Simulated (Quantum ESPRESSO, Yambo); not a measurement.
Related calculations, starting from SnO2 (Cassiterite).

Symmetry: P4_2/mnm, No. 136, tetragonal system. Conventional cell: a = 4.738 Å, b = 4.738 Å, c = 3.187 Å, α = 90.00°, β = 90.00°, γ = 90.00°. Nearest to Sn lie 6 O at 2.05 to 2.06 Å. Nearest to O lie 3 Sn at 2.05 to 2.06 Å. Farther neighbours and most contacts between anions are not listed.

```xyz
6
Lattice="4.7380 0.0000 0.0000 0.0000 4.7380 0.0000 0.0000 0.0000 3.1865" Properties=species:S:1:pos:R:3 pbc="T T T"
Sn    0.0000    0.0000    0.0000
Sn    2.3690    2.3690    1.5933
O     1.4550    1.4550    0.0000
O     0.9140    3.8240    1.5933
O     3.2830    3.2830    0.0000
O     3.8240    0.9140    1.5933
```

The cell and positions come from the Crystallography Open Database and are kept as given unless a step says otherwise.

G0W0 on PBE (4×4×4 mesh, Godby-Needs plasmon pole) with the bands raised and the other setting held. Program: Yambo 5.3.0.

```
                             run  1000 / bands  G0W0 gap (eV)
332 bands, screening to 149.7 eV         3.012          2.737
247 bands, screening to 149.7 eV         4.049          2.728
172 bands, screening to 149.7 eV         5.814          2.722
 71 bands, screening to 149.7 eV         14.08          2.907
 51 bands, screening to 149.7 eV         19.61          3.180
```

Question: Fit the values against 1000 / bands by a straight line and predict the withheld run, 109 bands, screening to 149.7 eV (1000 / bands = 9.174). How good is the prediction?

Least squares: the means are x = 9.313 and y = 2.855 eV; Σ(x − x̄)(y − ȳ) = 5.476 and Σ(x − x̄)² = 208.4, so the slope is 0.02627.

G0W0: 2.610 +0.0263 x eV, with an r.m.s. residual of 0.050 eV. It predicts 2.851 eV; the run gave 2.763 eV, a miss of −0.088 eV, 19 % of the range of the series. The form is too simple for this series: the cheapest rung is not yet where the law holds.

With all rows in place the slope between neighbours lies between -0.008653 and +0.04951, so the series is no line and its intercept is not to be trusted.

Bands and cutoff are coupled, so one setting never gives the basis limit.

Limits: not at the basis limit; no spin-orbit coupling; coarse k mesh.

Wall times in the study that this comes from, which may hold more runs than are used here (PBE, SnO2, 6 atoms, cutoff 84 Ry), on shared hosts:

| program | run | k-mesh | bands | hardware | wall time |
| --- | --- | --- | --- | --- | --- |
| Quantum ESPRESSO's pw.x | SCF | 4×4×6 | – | 8 MPI ranks of Arm Neoverse V2 | 20 s |
| Quantum ESPRESSO's pw.x | states at fixed density | 4×4×4 | 332 | 8 MPI ranks of Arm Neoverse V2 | 92 s |

Each time is that of one step. Some steps read the files of earlier runs, which need not all be listed here.

[Paths, hosts, dates, memory and timing lines, banners, echoed tables and standing remarks are left out of the program output.]

[Logs are printed without paths, hosts, clocks, repeated set-up lines and the standing remarks that a program may print on its own settings, such as how far it seeks lower states.]

[Runs of the session that timed out or met a known fault of the program may be left out.]

[Hosts, paths, dates, database ids (printed as entryN), source tags and the programs' standing remarks are cut or masked in the printed files.]

[This study's Quantum ESPRESSO runs used version 7.5.]
